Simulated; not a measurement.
**NiS2 (Vaesite): convergence and level of theory in optics**

Aim: to see which settings the spectrum of NiS2 (Vaesite) depends on, and what each costs.

Main program and level: unnamed code; DFT, PBEsol+U, plane-wave PAW, default files, scalar-relativistic, independent-particle optical response without local fields.

## 1. The starting structure

It takes space group Pa-3 (No. 205, cubic). The conventional cell has a = 5.687 Å, b = 5.687 Å, c = 5.687 Å, α = 90.00°, β = 90.00°, γ = 90.00°. Ni has 6 S at 2.40 Å nearest. S has 1 S at 2.06 Å and 3 Ni at 2.40 Å nearest. Farther neighbours and most contacts between anions are not listed.

Coordinates:

```cif
data_structure
_symmetry_space_group_name_H-M 'Pa-3'
_symmetry_Int_Tables_number 205
_cell_length_a 5.6873
_cell_length_b 5.6873
_cell_length_c 5.6873
_cell_angle_alpha 90.000
_cell_angle_beta 90.000
_cell_angle_gamma 90.000
_cell_volume 183.96
loop_
_atom_site_label
_atom_site_type_symbol
_atom_site_symmetry_multiplicity
_atom_site_Wyckoff_symbol
_atom_site_fract_x
_atom_site_fract_y
_atom_site_fract_z
_atom_site_occupancy
Ni1 Ni 4 a 0.00000 0.50000 0.50000 1
S1 S 8 c 0.39550 0.10450 0.89550 1
```

## 2. Spectrum

With the density converged, the vertical transitions are summed over the zone.

input.yaml reads:

```yaml
crystal:
  lattice:
    - [5.6873, 0.0, 0.0]
    - [0.0, 5.6873, 0.0]
    - [0.0, 0.0, 5.6873]
  atoms:
    - { symbol: Ni, position: [0.0, 0.5, 0.5], spin: 1.0 }
    - { symbol: Ni, position: [0.5, 0.5, 0.0], spin: -1.0 }
    - { symbol: Ni, position: [0.5, 0.0, 0.5], spin: 1.0 }
    - { symbol: Ni, position: [0.0, 0.0, 0.0], spin: -1.0 }
    - { symbol: S, position: [0.3955, 0.1045, 0.8955] }
    - { symbol: S, position: [0.1045, 0.8955, 0.3955] }
    - { symbol: S, position: [0.8955, 0.3955, 0.1045] }
    - { symbol: S, position: [0.6045, 0.6045, 0.6045] }
    - { symbol: S, position: [0.6045, 0.8955, 0.1045] }
    - { symbol: S, position: [0.8955, 0.1045, 0.6045] }
    - { symbol: S, position: [0.1045, 0.6045, 0.8955] }
    - { symbol: S, position: [0.3955, 0.3955, 0.3955] }
magnetization:
  spin_polarized: true
kpoints:
  mp_grid: { grid: [4, 4, 4] }
scf:
  occupations: { method: gaussian, width: 0.02 }
hamiltonian:
  xc: pbesol
  pseudopotentials: { kind: paw }
  hubbard: [{ species: Ni, l: d, u_eff: 6.2 }]
output:
  optics:
    e_range: [0, 12]
    de: 0.05
    sigma: 0.1
    nscf_kmesh: { grid: [4, 4, 4] }
    bands: { spectra_wanted_up_to: 12 }
```

Command:

```bash
> dft run input.yaml --threads 8 --pin off --max-ram 16384MiB --backend cpu --events-out ev --progress --plain --runs-dir out
```

Numbers of over 12 decimals in the logs are rounded to 6 here.

The program printed:

```text
[...]
Crystal: 12 atoms, lattice volume = 183.958 Å³
Basis set: ecut = 420 eV, 3695 PW (Γ)
Bands: 75, of which v1, the nominal top of the filled ones, is band 60 counted from 1 (59 counted from 0)
[...]
Space group: P21/c (ITA 14), of the structure as read, at distance tolerance 5.7e-5 Å
[...]
k-points: 30 of 64
[...]
preconditioner: auto → Resta (q_TF=auto, 2.541 Å⁻¹)  ε∞=8.9  [insulator: Δε(μ)=0.033 eV  Ē_g=9.152 eV  σ=0.020 eV  W_gap=0.69  n_scr=56 (ndim 8)  ℏωp=25.7 eV  f_vac=0.000  D(μ)=3.65/eV (n_scr^D=18)  ε∞_Penn≈8.9]
[...]
SCF 1 converged in 29 iterations: F = -30294.400816 eV  dr2 = 6.45e-12
[...]
SCF converged after 29 iterations
Magnetization: 0.0000 μB (60.0000 up, 60.0000 down)
[...]
Free energy (F): -30294.400816 eV
[...]
Fermi energy:    11.187969 eV
[...]
(head of the table of spectra)
# eps_inf(xx yy zz) = 11.731752 11.360527 11.670198
# eps_inf_bands = all
# eps_inf_summed_bands(xx yy zz) = 11.629271 11.257963 11.567699
# eps_inf_completed(xx yy zz) = 11.731752 11.360527 11.670198
# k_sum = mesh_cells
# eps2_relative_error = 0.0004
# eps_inf_relative_error = 0.0039
# f_sum_n_eff(xx yy zz) = 56.192593 56.184271 56.156040 of n_electrons = 120.000000
# f_sum_n_eff_momentum_only(xx yy zz) = 61.575899 61.560685 61.616904
# n_bands = 118
# n_bands_set_by = photon_energy
# valid_up_to_ev = 17.760384
# evaluated_top_ev = 124.600000
# all_electron_strengths = true
# band_completion = completed
# lanczos_steps = 8
# wanted_up_to_ev = 12.000000
# change_inside_cells = 0.0002 (estimated)
```

Run time: 5.7 min. Hardware: 8 threads of Arm Neoverse V1, shared host; peak memory 5.9 GiB; 43 min of CPU time.

This step gave:

```
absolute magnetization                                                                                                                              : 6.775 μB
electronic dielectric constant ε∞, mean over x, y and z (by symmetry where fewer were run)                                                          : 11.59
absorption onset, first axis (α over 10⁴ cm⁻¹, or the direct gap if that lies higher)                                                               : 0.8348 eV
main peak of Im epsilon, first axis                                                                                                                 : 6.816 eV
photocurrent from vertical transitions in a film 500 nm thick on a perfect mirror (two passes), AM1.5G, no front reflection, all carriers collected : 52.23 mA/cm²
least direct gap on the mesh                                                                                                                        : 0.5165 eV
bands summed                                                                                                                                        : 118
spectra valid up to                                                                                                                                 : 17.76 eV
program's estimate of the k-sum error in Im epsilon                                                                                                 : 0.04 %
electrons in the f-sum                                                                                                                              : 56.19
```

The Im ε has structure finer than the step of the table below, so its rows give means over 0.5 eV, whole bins alone (the curve runs from 0 to 12 eV). Peaks (eV: height): E ∥ x 2.00: 10.5, 3.50: 12.1, 6.80: 12.1; E ∥ y 2.05: 10.2, 3.40: 11.6, 6.75: 12.8; E ∥ z 2.60: 14.5, 6.40: 12.3.

Table of Im ε by photon energy; means over each step:

```
photon energy (eV)  E ∥ x  E ∥ y  E ∥ z
               0.5  0.156  0.339  0.105
               1.0   1.21  0.396  0.420
               1.5   1.80  0.751  0.846
               2.0   8.21   7.70   6.65
               2.5   7.44   8.03   12.7
               3.0   8.05   8.83   12.5
               3.5   10.9   10.6   8.39
               4.0   7.12   6.30   5.04
               4.5   5.85   5.73   5.37
               5.0   6.98   6.87   5.87
               5.5   6.81   6.84   6.43
               6.0   9.20   9.36   9.95
               6.5   10.9   11.9   11.8
               7.0   11.2   11.4   10.5
               7.5   8.87   8.64   8.66
               8.0   7.77   7.69   8.12
               8.5   7.66   7.12   7.64
               9.0   7.08   7.13   7.14
               9.5   6.09   6.27   5.85
              10.0   4.65   4.80   4.72
              10.5   3.88   4.05   4.00
              11.0   3.26   3.28   3.30
              11.5   2.96   2.77   2.85
```

## 3. Functional r2SCAN

r2SCAN is a meta-GGA; through the kinetic-energy density it tends to open gaps somewhat over a GGA.

This step: DFT, r2SCAN+U, plane-wave PAW, default files, scalar-relativistic, independent-particle optical response without local fields.

Edit input.yaml of step 2 so:

```diff
@@ -25,3 +25,3 @@
 hamiltonian:
-  xc: pbesol
+  xc: r2scan
   pseudopotentials: { kind: paw }
```

The program printed:

```text
[...]
Crystal: 12 atoms, lattice volume = 183.958 Å³
Basis set: ecut = 500 eV, 4697 PW (Γ), exchange–correlation on 180×180×180 points (64 copies of the dense FFT grid, shifted against one another)
Bands: 75, of which v1, the nominal top of the filled ones, is band 60 counted from 1 (59 counted from 0)
[...]
k-points: 30 of 64
[...]
SCF 1 converged in 37 iterations: F = -30626.709775 eV  dr2 = 1.41e-12
[...]
k-points: 36 of 64
[...]
SCF converged after 37 iterations
Magnetization: 0.0000 μB (60.0000 up, 60.0000 down)
[...]
Free energy (F): -30626.709775 eV
[...]
Fermi energy:    11.543405 eV
[...]
(head of the table of spectra)
# eps_inf(xx yy zz) = 7.905069 7.830691 7.893136
# eps_inf_bands = all
# eps_inf_summed_bands(xx yy zz) = 7.810910 7.736444 7.798950
# eps_inf_completed(xx yy zz) = 7.905069 7.830691 7.893136
# k_sum = mesh_cells
# eps2_relative_error = 0.0004
# eps_inf_relative_error = 0.0044
# f_sum_n_eff(xx yy zz) = 59.103972 59.098060 59.087974 of n_electrons = 120.000000
# f_sum_n_eff_momentum_only(xx yy zz) = 58.814271 58.806488 58.829564
# n_bands = 118
# n_bands_set_by = photon_energy
# valid_up_to_ev = 18.998470
# evaluated_top_ev = 131.000000
# all_electron_strengths = true
# band_completion = completed
# lanczos_steps = 7
# wanted_up_to_ev = 12.000000
# change_inside_cells = 0.0001 (estimated)
```

Wall time 9.8 min (8 threads); peak memory 7 GiB; 74 min of CPU time.

Numbers from this step:

| Quantity | Value |
| --- | --- |
| absolute magnetization | 7.489 μB |
| electronic dielectric constant ε∞, mean over x, y and z (by symmetry where fewer were run) | 7.876 |
| absorption onset, first axis (α over 10⁴ cm⁻¹, or the direct gap if that lies higher) | 1.603 eV |
| main peak of Im epsilon, first axis | 7.428 eV |
| photocurrent from vertical transitions in a film 500 nm thick on a perfect mirror (two passes), AM1.5G, no front reflection, all carriers collected | 19.10 mA/cm² |
| least direct gap on the mesh | 1.594 eV |
| spectra valid up to | 19.00 eV |
| electrons in the f-sum | 59.10 |

The Im ε, E ∥ x has structure finer than the step of the table below, so its rows give means over 0.5 eV, whole bins alone (the curve runs from 0 to 12 eV). Peaks (eV: height): base run 2.00: 10.5, 3.50: 12.1, 6.80: 12.1; functional r2SCAN 4.65: 8.01, 7.45: 11.3.

The runs together, line E ∥ x. The Im ε, E ∥ x by photon energy; means over each step:

```
photon energy (eV)  base run  functional r2SCAN
               0.5     0.156                  0
               1.0      1.21                  0
               1.5      1.80              0.207
               2.0      8.21              0.393
               2.5      7.44              0.880
               3.0      8.05               3.49
               3.5      10.9               4.48
               4.0      7.12               5.76
               4.5      5.85               7.55
               5.0      6.98               6.36
               5.5      6.81               5.43
               6.0      9.20               6.99
               6.5      10.9               10.2
               7.0      11.2               10.8
               7.5      8.87               10.8
               8.0      7.77               9.54
               8.5      7.66               8.36
               9.0      7.08               7.52
               9.5      6.09               7.22
              10.0      4.65               5.59
              10.5      3.88               4.84
              11.0      3.26               4.03
              11.5      2.96               3.46
```

ε∞ goes from 11.6 to 7.88, the least direct gap goes from 0.516 to 1.59 eV, the onset goes from 0.835 to 1.60 eV and the main peak goes from 6.82 to 7.43 eV, at 1.7 times the base run's time.

## 4. Functional LDA

Another local or semilocal functional on the same cell shows how much of the result is the choice of functional.

This step: DFT, LDA+U, plane-wave PAW, default files, scalar-relativistic, independent-particle optical response without local fields.

Edit input.yaml of step 3 so:

```diff
@@ -25,3 +25,3 @@
 hamiltonian:
-  xc: r2scan
+  xc: lda
   pseudopotentials: { kind: paw }
```

The program printed:

```text
[...]
Crystal: 12 atoms, lattice volume = 183.958 Å³
Basis set: ecut = 420 eV, 3695 PW (Γ)
Bands: 75, of which v1, the nominal top of the filled ones, is band 60 counted from 1 (59 counted from 0)
[...]
k-points: 30 of 64
[...]
SCF 1 converged in 32 iterations: F = -30044.474273 eV  dr2 = 3.54e-12
[...]
SCF converged after 32 iterations
Magnetization: -0.0000 μB (60.0000 up, 60.0000 down)
[...]
Free energy (F): -30044.474273 eV
[...]
Fermi energy:    10.879708 eV
[...]
(head of the table of spectra)
# eps_inf(xx yy zz) = 14.235096 14.050957 13.955466
# eps_inf_bands = all
# eps_inf_summed_bands(xx yy zz) = 14.133546 13.949274 13.853895
# eps_inf_completed(xx yy zz) = 14.235096 14.050957 13.955466
# k_sum = mesh_cells
# eps2_relative_error = 0.0035
# eps_inf_relative_error = 0.0076
# f_sum_n_eff(xx yy zz) = 56.104118 56.091884 56.066004 of n_electrons = 120.000000
# f_sum_n_eff_momentum_only(xx yy zz) = 61.954448 61.934515 62.004256
# n_bands = 120
# n_bands_set_by = photon_energy
# valid_up_to_ev = 17.943868
# evaluated_top_ev = 124.650000
# all_electron_strengths = true
# band_completion = completed
# lanczos_steps = 7
# wanted_up_to_ev = 12.000000
# change_inside_cells = 0.0002 (estimated)
```

Elapsed: 5.9 min, on 8 threads; peak memory 5.9 GiB; 44 min of CPU time.

Numbers from this step:

| Item | Value |
| --- | --- |
| absolute magnetization | 6.468 μB |
| electronic dielectric constant ε∞, mean over x, y and z (by symmetry where fewer were run) | 14.08 |
| absorption onset, first axis (α over 10⁴ cm⁻¹, or the direct gap if that lies higher) | 0.4824 eV |
| main peak of Im epsilon, first axis | 1.731 eV |
| photocurrent from vertical transitions in a film 500 nm thick on a perfect mirror (two passes), AM1.5G, no front reflection, all carriers collected | 60.26 mA/cm² |
| least direct gap on the mesh | 0.1886 eV |
| bands summed | 120 |
| spectra valid up to | 17.94 eV |
| program's estimate of the k-sum error in Im epsilon | 0.35 % |
| electrons in the f-sum | 56.10 |

The Im ε, E ∥ x has structure finer than the step of the table below, so its rows give means over 0.5 eV, whole bins alone (the curve runs from 0 to 12 eV). Peaks (eV: height): base run 2.00: 10.5, 3.50: 12.1, 6.80: 12.1; functional LDA 1.75: 13.6, 2.30: 9.77, 3.30: 12.4, 4.80: 7.77, 6.70: 12.2.

The runs together, line E ∥ x. Im ε, E ∥ x against photon energy; means over each step:

```
photon energy (eV)  base run  functional LDA
               0.5     0.156            1.44
               1.0      1.21            1.97
               1.5      1.80            6.76
               2.0      8.21            9.54
               2.5      7.44            8.19
               3.0      8.05            10.2
               3.5      10.9            9.95
               4.0      7.12            6.59
               4.5      5.85            6.15
               5.0      6.98            6.80
               5.5      6.81            6.12
               6.0      9.20            9.04
               6.5      10.9            10.9
               7.0      11.2            10.4
               7.5      8.87            8.49
               8.0      7.77            7.67
               8.5      7.66            7.43
               9.0      7.08            7.14
               9.5      6.09            6.01
              10.0      4.65            4.46
              10.5      3.88            3.77
              11.0      3.26            3.20
              11.5      2.96            2.98
```

ε∞ goes from 11.6 to 14.1, the least direct gap goes from 0.516 to 0.189 eV, the onset goes from 0.835 to 0.482 eV and the main peak, at 6.82 eV before, now lies at 1.73 eV (another peak of like height takes the lead), at about the same cost.

## 5. No Hubbard U

A Hubbard U on the d or f shell pushes filled and empty states of that shell apart.

This step: DFT, PBEsol, plane-wave PAW, default files, scalar-relativistic, independent-particle optical response without local fields.

Edit input.yaml of step 4 so:

```diff
@@ -25,5 +25,4 @@
 hamiltonian:
-  xc: lda
+  xc: pbesol
   pseudopotentials: { kind: paw }
-  hubbard: [{ species: Ni, l: d, u_eff: 6.2 }]
 output:
```

The program printed:

```text
[...]
Crystal: 12 atoms, lattice volume = 183.958 Å³
Basis set: ecut = 420 eV, 3695 PW (Γ)
Bands: 75, of which v1, the nominal top of the filled ones, is band 60 counted from 1 (59 counted from 0)
[...]
k-points: 30 of 64
[...]
SCF 1 converged in 18 iterations: F = -30302.961403 eV  dr2 = 3.62e-12
[...]
SCF converged after 18 iterations
Magnetization: -0.0000 μB (60.0000 up, 60.0000 down)
[...]
Free energy (F): -30302.961403 eV
[...]
Fermi energy:    10.690040 eV
[...]
(head of the table of spectra)
# intraband_term = drude
# n_periodic_directions = 3
# eps1_interband_at_0(xx yy zz xy xz yz) = 187.530056 232.998332 178.121638 0.000000 0.000000 0.000094
# eps1_interband_at_0_completed(xx yy zz) = 187.634031 233.102374 178.225871
# k_sum = mesh_cells
# eps2_relative_error = 0.0011
# drude_weight_relative_error = 0.0414
# eps1_interband_at_0_relative_error = 0.0171
# f_sum_interband_n_eff(xx yy zz) = 54.453001 54.579210 54.823953
# f_sum_interband_n_eff_momentum_only(xx yy zz) = 61.640342 61.707130 61.921502
# fermi_ev = 10.667482
# fermi_mp_grid = 4 4 4
# fermi_mp_shift = 0 0 0
# occupation_method = gaussian
# smearing_width_ev = 2e-2
# drude_damping_ev = 0e0
# drude_plasma_energy_squared_ev2(xx yy zz xy xz yz) = 9.683450 8.694411 6.430815 0.000000 0.000000 0.000049
# drude_plasma_energy_ev(xx yy zz) = 3.111824 2.948629 2.535905
# f_sum_intraband_n_eff(xx yy zz) = 1.291915 1.159963 0.857966
# f_sum_n_eff(xx yy zz) = 55.744916 55.739173 55.681919 of n_electrons = 120.000000
```

Elapsed: 12 min, on 8 threads; peak memory 5.5 GiB.

Numbers from this step:

| Property | Result |
| --- | --- |
| absolute magnetization | 2.783 μB |
| main peak of the optical conductivity above 1 eV, first axis | 6.944 eV |
| Drude plasma energy, first axis | 3.112 eV |
| bands summed | 122 |
| spectra valid up to | 18.96 eV |
| program's estimate of the k-sum error in Im epsilon | 0.11 % |
| electrons in the f-sum | 55.74 |

The runs together, line E ∥ x. Im ε, E ∥ x against photon energy; read off at these points:

```
photon energy (eV)  base run  no Hubbard U
              0.00         0             -
              0.50    0.0539          54.5
              1.00      1.39          13.9
              1.50      1.55          5.56
              2.00      10.5          12.1
              2.20      7.44          14.0
              2.50      8.02          12.8
              3.00      8.03          10.8
              3.50      12.1          5.54
              4.00      7.43          6.07
              4.50      5.77          4.75
              5.00      7.19          6.29
              5.50      6.52          6.31
              6.00      9.66          4.91
              6.50      11.2          8.85
              6.80      12.1          11.3
              6.90      11.8          11.8
              7.00      11.2          11.6
              7.50      8.80          8.10
              8.00      7.86          8.25
              8.50      7.49          6.93
              9.00      7.18          5.12
              9.50      6.13          6.01
             10.00      4.58          4.10
             10.50      3.91          3.65
             11.00      3.22          3.41
             11.50      2.92          3.20
             12.00      2.64          2.76
```

(Part 1 of 2 ends here.)

[Logs are printed without paths, hosts, clocks, repeated set-up lines and the standing remarks that a program may print on its own settings, such as how far it seeks lower states.]

[Hosts, paths, dates, database ids (printed as entryN), source tags and the programs' standing remarks are cut or masked in the printed files.]
